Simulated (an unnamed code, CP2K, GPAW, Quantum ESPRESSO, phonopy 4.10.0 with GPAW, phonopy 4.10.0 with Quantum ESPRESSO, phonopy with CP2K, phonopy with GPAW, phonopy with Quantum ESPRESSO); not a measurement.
# C (Diamond): bases and programs for finite displacements

Aim: the phonons of C (Diamond) from the forces of several programs and bases.

Calculated with Quantum ESPRESSO 7.5; DFT LDA, scalar-relativistic, plane waves, JTH PAW pseudopotentials (first level).

Report form: the programs' logs are mostly left out.

**1. Starting point**

The structure is cubic, space group Fd-3m (No. 227). Conventional cell: a = 3.567 Å, b = 3.567 Å, c = 3.567 Å, α = 90.00°, β = 90.00°, γ = 90.00°. C has 4 C at 1.54 Å nearest.

**2. A first look**

A cheap run with smearing and empty bands tells whether the crystal has a gap, which sets the smearing width and the k meshes later on.

This step: DFT LDA, scalar-relativistic, plane waves, PAW; PAW set soft_1 (unnamed code).

Contents of input.yaml:

```yaml
crystal:
  lattice:
    - [-1.78337, 0.0, 1.78337]
    - [0.0, 1.78337, 1.78337]
    - [-1.78337, 1.78337, 0.0]
  atoms:
    - { symbol: C, position: [0.5, 0.5, 0.5] }
    - { symbol: C, position: [0.25, 0.25, 0.25] }
kpoints:
  mp_grid: { grid: [8, 8, 8] }
hamiltonian:
  xc: lda
  pseudopotentials: { kind: paw, paw: { folder: soft_1 }, xc_functional: pbe }
scf:
  occupations: { method: gaussian, width: 0.1 }
output:
  forces: true
  stress: true
  eigenvalues: true
```

On the command line:

```bash
dft run input.yaml --threads 4 --pin off --max-ram 9216MiB --backend cpu --events-out ev --progress --plain --runs-dir out
```

The job ended after 0.74 s (4 threads of Arm Neoverse V1, shared host; peak memory 0.22 GiB; 0.97 s of CPU time).

Worked out from the results:

```
pressure          : -13.19 GPa
gap on the k-mesh : 4.107 eV
volume per atom   : 5.672 Å³
```

A gap of 4.1 eV opens on this mesh, so the crystal is taken as an insulator; the start stands at -13 GPa.

**3. Relaxing the cell, Quantum ESPRESSO LDA**

A level has its own equilibrium cell, which is sought here; levels that aren't relaxed below take the first one's cell. Plane waves with JTH PAW potentials: the basis doesn't move with the atoms and converges with the cutoff.

This step: DFT LDA, scalar-relativistic, plane waves, JTH PAW pseudopotentials (Quantum ESPRESSO 7.5).

Contents of relax.py:

```python
import os
import numpy as np
from ase.io import read, write
from ase.calculators.espresso import Espresso, EspressoProfile
from ase.constraints import FixSymmetry
from ase.optimize import BFGS
from ase.filters import FrechetCellFilter

def calculator(label):
    return Espresso(profile=EspressoProfile(command='mpirun -n 4 pw.x -nk 4', pseudo_dir=os.path.abspath('pseudo')), directory=label,
                    pseudopotentials={'C': 'C.upf'}, kpts=(10, 10, 10),
                    input_data=dict(ecutwfc=68.0, ecutrho=340.0, occupations='smearing', smearing='gaussian', degauss=0.002, conv_thr=1e-10,
                                    mixing_beta=0.7, electron_maxstep=200, tprnfor=True, tstress=True))

atoms = read('POSCAR')
atoms.set_constraint(FixSymmetry(atoms, symprec=1e-3))
atoms.calc = calculator('relax')
opt = BFGS(FrechetCellFilter(atoms), trajectory='relax.traj')
if not opt.run(fmax=0.002, steps=80):
    raise RuntimeError('relaxation not converged')
print('cell', atoms.cell.cellpar().round(4), 'volume per atom', round(atoms.get_volume() / len(atoms), 4))
```

Contents of POSCAR:

```
C 
 1.0000000000000000
    -1.7833699999999999    0.0000000000000000    1.7833699999999999
     0.0000000000000000    1.7833699999999999    1.7833699999999999
    -1.7833699999999999    1.7833699999999999    0.0000000000000000
 C  
   2
Direct
  0.5000000000000000  0.5000000000000000  0.4999999999999999
  0.2500000000000000  0.2500000000000000  0.2500000000000000
```

On the command line:

```bash
python relax.py
```

The steps of the relaxation:

```csv
step,energy less that of the first step (eV),volume (Å³)
1,0.0000,11.34
2,-0.0087,11.22
3,-0.0157,10.98
4,-0.0157,10.99
```

```csv
"conventional cell, symmetrised",before,after,change
a (Å),3.567,3.529,-1.0 %
b (Å),3.567,3.529,-1.0 %
c (Å),3.567,3.529,-1.0 %
volume (Å³/atom),5.67,5.50,-3.1 %
```

Final coordinates:

```cif
data_structure
_symmetry_space_group_name_H-M 'P 1'
_symmetry_Int_Tables_number 1
_cell_length_a 2.4956
_cell_length_b 2.4956
_cell_length_c 2.4956
_cell_angle_alpha 60.000
_cell_angle_beta 60.000
_cell_angle_gamma 60.000
_cell_volume 10.99
loop_
_atom_site_label
_atom_site_type_symbol
_atom_site_fract_x
_atom_site_fract_y
_atom_site_fract_z
_atom_site_occupancy
C1 C 0.50000 0.50000 0.50000 1
C2 C 0.25000 0.25000 0.25000 1
```

Worked out from the results:

```yaml
volume_per_atom: 5.495 Å³
```

The cutoff is raised for this step, since the stress converges more slowly than the forces and a low one would shrink the cell.

**4. Displaced cells, Quantum ESPRESSO LDA (own cell)**

Moving one atom of a 2×2×2 supercell by 0.03 Å and reading all forces gives a row of force constants; symmetry keeps the number of cells small.

Contents of forces.py:

```python
import os
import numpy as np
from ase.io import read, write
from ase.calculators.espresso import Espresso, EspressoProfile
from glob import glob

def calculator(label):
    return Espresso(profile=EspressoProfile(command='mpirun -n 4 pw.x -nk 4', pseudo_dir=os.path.abspath('pseudo')), directory=label,
                    pseudopotentials={'C': 'C.upf'}, kpts=(5, 5, 5),
                    input_data=dict(ecutwfc=50.0, ecutrho=250.0, occupations='smearing', smearing='gaussian', degauss=0.002, conv_thr=1e-10,
                                    mixing_beta=0.7, electron_maxstep=200, tprnfor=True, tstress=False))

forces = []
for name in sorted(glob('POSCAR-*')):
    atoms = read(name, format='vasp')
    atoms.calc = calculator(name.replace('POSCAR', 'disp'))
    forces.append(atoms.get_forces())
    print(name, 'energy', round(atoms.get_potential_energy(), 6), 'eV  largest force', round(float(abs(forces[-1]).max()), 5), 'eV/A', flush=True)
np.save('forces.npy', np.array(forces))
```

Contents of POSCAR:

```
C 
 1.0000000000000000
    -1.7646874000000001    0.0000000000000000    1.7646873999999997
     0.0000000000000000    1.7646874000000008    1.7646874000000001
    -1.7646874000000006    1.7646874000000012    0.0000000000000000
 C  
   2
Direct
  0.5000000000000000  0.5000000000000000  0.5000000000000000
  0.2500000000000000  0.2500000000000000  0.2500000000000000
```

Contents of displace.py:

```python
import phonopy
from phonopy.interface.calculator import read_crystal_structure, write_supercells_with_displacements

cell, info = read_crystal_structure('POSCAR', interface_mode='vasp')
ph = phonopy.Phonopy(cell, supercell_matrix=[2, 2, 2], primitive_matrix='P')
ph.generate_displacements(distance=0.03)
write_supercells_with_displacements('vasp', ph.supercell, ph.supercells_with_displacements)
ph.save('phonopy_disp.yaml')
print(len(ph.supercells_with_displacements), 'displaced supercells of', len(ph.supercell), 'atoms')
```

On the command line:

```bash
python displace.py
python forces.py
```

The largest force component is 0.99 eV/Å. The forces are taken at 50 Ry, well under the cutoff of the relaxation, so they carry a larger basis error.

**5. Force constants by phonopy, Quantum ESPRESSO LDA (own cell)**

Forces over shifts give the constants, symmetry fills in the rest, and the drift of the forces is removed so that the acoustic modes vanish at Γ. Only wavevectors that fit the supercell are exact.

Contents of phonons.py:

```python
import numpy as np
import phonopy

ph = phonopy.load('phonopy_disp.yaml', produce_fc=False, is_nac=False)
f = np.load('forces.npy')
ph.forces = f - f.mean(axis=1, keepdims=True)
ph.produce_force_constants()
ph.symmetrize_force_constants()
ph.run_mesh([2, 2, 2], is_gamma_center=True)
for q, w, x in zip(ph.mesh.qpoints, ph.mesh.weights, ph.mesh.frequencies):
    print('q', np.round(q, 4), 'weight', w, 'THz', np.round(x, 3))
ph.run_mesh([15, 15, 15], is_gamma_center=True)
ph.run_thermal_properties(temperatures=[100, 300], cutoff_frequency=0.05)
for t, F, S, C in zip(*ph.thermal_properties.thermal_properties):
    print(f'T {t:.0f} K  F {F:.3f} kJ/mol  S {S:.3f} J/K/mol  Cv {C:.3f} J/K/mol')
```

On the command line:

```bash
python phonons.py
```

Worked out from the results:

```
share of modes beyond 3i cm⁻¹ on the dense interpolated mesh       : 0
lowest frequency on the path                                       : 0 cm⁻¹
highest optical zone-centre mode (no LO-TO term)                   : 1325 cm⁻¹
lowest optical zone-centre mode                                    : 1325 cm⁻¹
lowest mode on the q mesh (acoustic ones at the zone centre apart) : 550.8 cm⁻¹
```

No LO-TO term; unit eigenvectors of the mass-weighted matrix. Modes at Γ:

```csv
mode,frequency (cm⁻¹),symmetry
1,0.0,T1u
2,0.0,T1u
3,0.0,T1u
4,1325.5,T2g
5,1325.5,T2g
6,1325.5,T2g
```

Displacements in mode 5 (1325.5 cm⁻¹), the largest set to 1:
```
C1   0.00  1.00 -0.39
C2   0.00 -1.00  0.39
```

Frequencies (cm⁻¹) at each irreducible wavevector; negative means imaginary. Frequencies by wavevector:

```csv
q (fractions),star,mode 1,mode 2,mode 3,mode 4,mode 5,mode 6
0 0 0,1,0,0,0,1325,1325,1325
-0.5 0 0,4,550.8,550.8,1080,1234,1234,1266
-0.5 -0.5 0,3,788.7,788.7,1101,1101,1221,1221
```

Phonopy, no LO-TO term. Phonon branches along the path, in cm⁻¹:

```csv
point,branch 1,branch 2,branch 3,branch 4,branch 5,branch 6
Γ,0,0,0,1326,1326,1326
halfway,483,483,743,1255,1255,1353
X,789,789,1101,1101,1221,1221
halfway,773,843,1091,1112,1192,1227
U,726,952,1061,1124,1142,1239
jump to K,726,952,1061,1124,1142,1239
halfway,432,558,766,1268,1275,1318
Γ,0,0,0,1326,1326,1326
halfway,369,369,691,1286,1286,1336
L,551,551,1080,1234,1234,1266
halfway,647,777,1087,1163,1215,1234
W,866,866,1100,1100,1177,1177
halfway,825,825,1101,1101,1201,1201
X,789,789,1101,1101,1221,1221
```

The lowest mode on the 2×2×2 mesh, acoustic ones at Γ apart, lies at 551 cm⁻¹.

**6. The level's own cell, GPAW LDA**

A level has its own equilibrium cell, which is sought here; levels that aren't relaxed below take the first one's cell. Plane waves don't move with the atoms and converge with the cutoff; the PAW setups add fixed atomic parts.

This step: DFT LDA, scalar-relativistic, plane waves, GPAW PAW setups (GPAW 26.7.0).

Contents of relax.py:

```python
import os
import numpy as np
from ase.io import read, write
from gpaw import GPAW, PW, FermiDirac
from ase.constraints import FixSymmetry
from ase.optimize import BFGS
from ase.filters import FrechetCellFilter

def calculator(label):
    return GPAW(mode=PW(850), xc='LDA', kpts={'size': (10, 10, 10), 'gamma': True}, occupations=FermiDirac(0.01),
                convergence={'forces': 1e-4, 'density': 1e-7}, maxiter=200, txt=label + '.txt')

atoms = read('POSCAR')
atoms.set_constraint(FixSymmetry(atoms, symprec=1e-3))
atoms.calc = calculator('relax')
opt = BFGS(FrechetCellFilter(atoms), trajectory='relax.traj')
if not opt.run(fmax=0.002, steps=80):
    raise RuntimeError('relaxation not converged')
print('cell', atoms.cell.cellpar().round(4), 'volume per atom', round(atoms.get_volume() / len(atoms), 4))
```

POSCAR is that of step 4.

On the command line:

```bash
mpirun -n 4 gpaw python relax.py
```

Little changed from the start: no atom moved by 0.005 Å and no cell edge by 0.1 %.

Numbers from this step:

```yaml
volume_per_atom: 5.502 Å³
```

Its volume is 0.1 % above that of the first level. The cutoff is raised for this step, since the stress converges more slowly than the forces and a low one would shrink the cell.

**7. Displaced cells, GPAW LDA (own cell)**

Contents of forces.py:

```python
import os
import numpy as np
from ase.io import read, write
from gpaw import GPAW, PW, FermiDirac
from glob import glob
from ase.parallel import parprint, world

def calculator(label):
    return GPAW(mode=PW(650), xc='LDA', kpts={'size': (5, 5, 5), 'gamma': True}, occupations=FermiDirac(0.01),
                convergence={'forces': 1e-4, 'density': 1e-7}, maxiter=200, txt=label + '.txt')

forces = []
for name in sorted(glob('POSCAR-*')):
    atoms = read(name, format='vasp')
    atoms.calc = calculator(name.replace('POSCAR', 'disp'))
    forces.append(atoms.get_forces())
    parprint(name, 'energy', round(atoms.get_potential_energy(), 6), 'eV  largest force', round(float(abs(forces[-1]).max()), 5), 'eV/A', flush=True)
if world.rank == 0:
    np.save('forces.npy', np.array(forces))
```

Contents of POSCAR:

```
C 
 1.0000000000000000
    -1.7654293999999993    0.0000000000000000    1.7654293999999997
     0.0000000000000000    1.7654294000000004    1.7654293999999990
    -1.7654293999999993    1.7654294000000010    0.0000000000000000
 C  
   2
Direct
  0.4999999999999999  0.5000000000000001  0.5000000000000000
  0.2500000000000000  0.2500000000000001  0.2500000000000000
```

displace.py is that of step 4.

On the command line:

```bash
python displace.py
mpirun -n 4 gpaw python forces.py
```

Numbers from this step:

| Property | Result |
| --- | --- |
| net force left over, by displaced cell | 0 eV/Å |

The largest force component is 1.00 eV/Å. The forces are taken at 650 eV, well under the cutoff of the relaxation, so they carry a larger basis error.

**8. From forces to phonons, GPAW LDA (own cell)**

phonons.py is that of step 5.

On the command line:

```bash
python phonons.py
```

Worked out from the results:

```
highest optical zone-centre mode (no LO-TO term)                   : 1327 cm⁻¹
lowest optical zone-centre mode                                    : 1327 cm⁻¹
lowest mode on the q mesh (acoustic ones at the zone centre apart) : 550.0 cm⁻¹
```

No LO-TO term; unit eigenvectors of the mass-weighted matrix. Modes at Γ:

```csv
mode,frequency (cm⁻¹),symmetry
1,0.0,T1u
2,0.0,T1u
3,0.0,T1u
4,1327.0,T2g
5,1327.0,T2g
6,1327.0,T2g
```

Frequencies (cm⁻¹) at each irreducible wavevector; negative means imaginary. Frequencies by wavevector:

```csv
q (fractions),star,mode 1,mode 2,mode 3,mode 4,mode 5,mode 6
0 0 0,1,0,0,0,1327,1327,1327
-0.5 0 0,4,550,550,1081,1235,1235,1266
-0.5 -0.5 0,3,787.7,787.7,1103,1103,1222,1222
```

Phonopy, no LO-TO term. The phonon branches at the labelled points (cm⁻¹):

```csv
point,branch 1,branch 2,branch 3,branch 4,branch 5,branch 6
Γ,0,0,0,1327,1327,1327
halfway,483,483,743,1256,1256,1355
X,788,788,1103,1103,1222,1222
halfway,772,842,1092,1114,1193,1228
U,726,951,1062,1124,1143,1240
jump to K,726,951,1062,1124,1143,1240
halfway,431,558,766,1270,1276,1319
Γ,0,0,0,1327,1327,1327
halfway,369,369,692,1288,1288,1337
L,550,550,1081,1235,1235,1266
halfway,646,776,1088,1164,1216,1236
W,865,865,1101,1101,1178,1178
halfway,824,824,1103,1103,1202,1202
X,788,788,1103,1103,1222,1222
```

The highest mode goes from 1353.3 cm⁻¹ in the first level to 1354.6 cm⁻¹, in a cell 0.1 % larger.

**9. Side by side: Quantum ESPRESSO LDA JTH PAW 50 (own cell) and GPAW LDA 650 (own cell)**

Modes are matched by rank at each shared wavevector, so modes of unlike symmetry can be paired where their order differs.

Worked out from the results:

```yaml
root_mean_square_difference: 1.18 cm⁻¹
largest_difference: 1.55 cm⁻¹
root_mean_square_difference_on_the_path: 1 cm⁻¹
largest_difference_on_the_path: 1.6 cm⁻¹
```

The 12 of 15 modes that differ most. Frequencies side by side:

```csv
q (reciprocal lattice),mode,Quantum ESPRESSO LDA JTH PAW 50 (own cell) (cm⁻¹),GPAW LDA 650 (own cell) (cm⁻¹)
0 0 0,4,1325,1327
0 0 0,5,1325,1327
0 0 0,6,1325,1327
-0.5 0 0,3,1080,1081
-0.5 0 0,4,1234,1235
-0.5 0 0,5,1234,1235
-0.5 -0.5 0,1,788.7,787.7
-0.5 -0.5 0,2,788.7,787.7
-0.5 -0.5 0,3,1101,1103
-0.5 -0.5 0,4,1101,1103
-0.5 -0.5 0,5,1221,1222
-0.5 -0.5 0,6,1221,1222
```

Lines: Quantum ESPRESSO LDA JTH PAW 50 (own cell). The phonon branches at the labelled points (cm⁻¹):

(Unchanged from step 5.)

The same for GPAW LDA 650 (own cell):

```csv
point,branch 1,branch 2,branch 3,branch 4,branch 5,branch 6
Γ,0,0,0,1327,1327,1327
X,788,788,1103,1103,1222,1222
U,726,951,1062,1124,1143,1240
K,726,951,1062,1124,1143,1240
Γ,0,0,0,1327,1327,1327
L,550,550,1081,1235,1235,1266
W,865,865,1101,1101,1178,1178
X,788,788,1103,1103,1222,1222
```

Differences on the mesh leave out the acoustic modes at Γ and count each listed wavevector once.

The largest difference on the solved modes is 1.55 cm⁻¹, 0.11 % of the first level's highest frequency.

[end of part 1 of 2]

[Host names and launcher messages were left out of these logs when they were recorded.]

[Logs are printed without paths, hosts, clocks, repeated set-up lines and the standing remarks that a program may print on its own settings, such as how far it seeks lower states.]

[Hosts, paths, dates, database ids (printed as entryN), source tags and the programs' standing remarks are cut or masked in the printed files.]
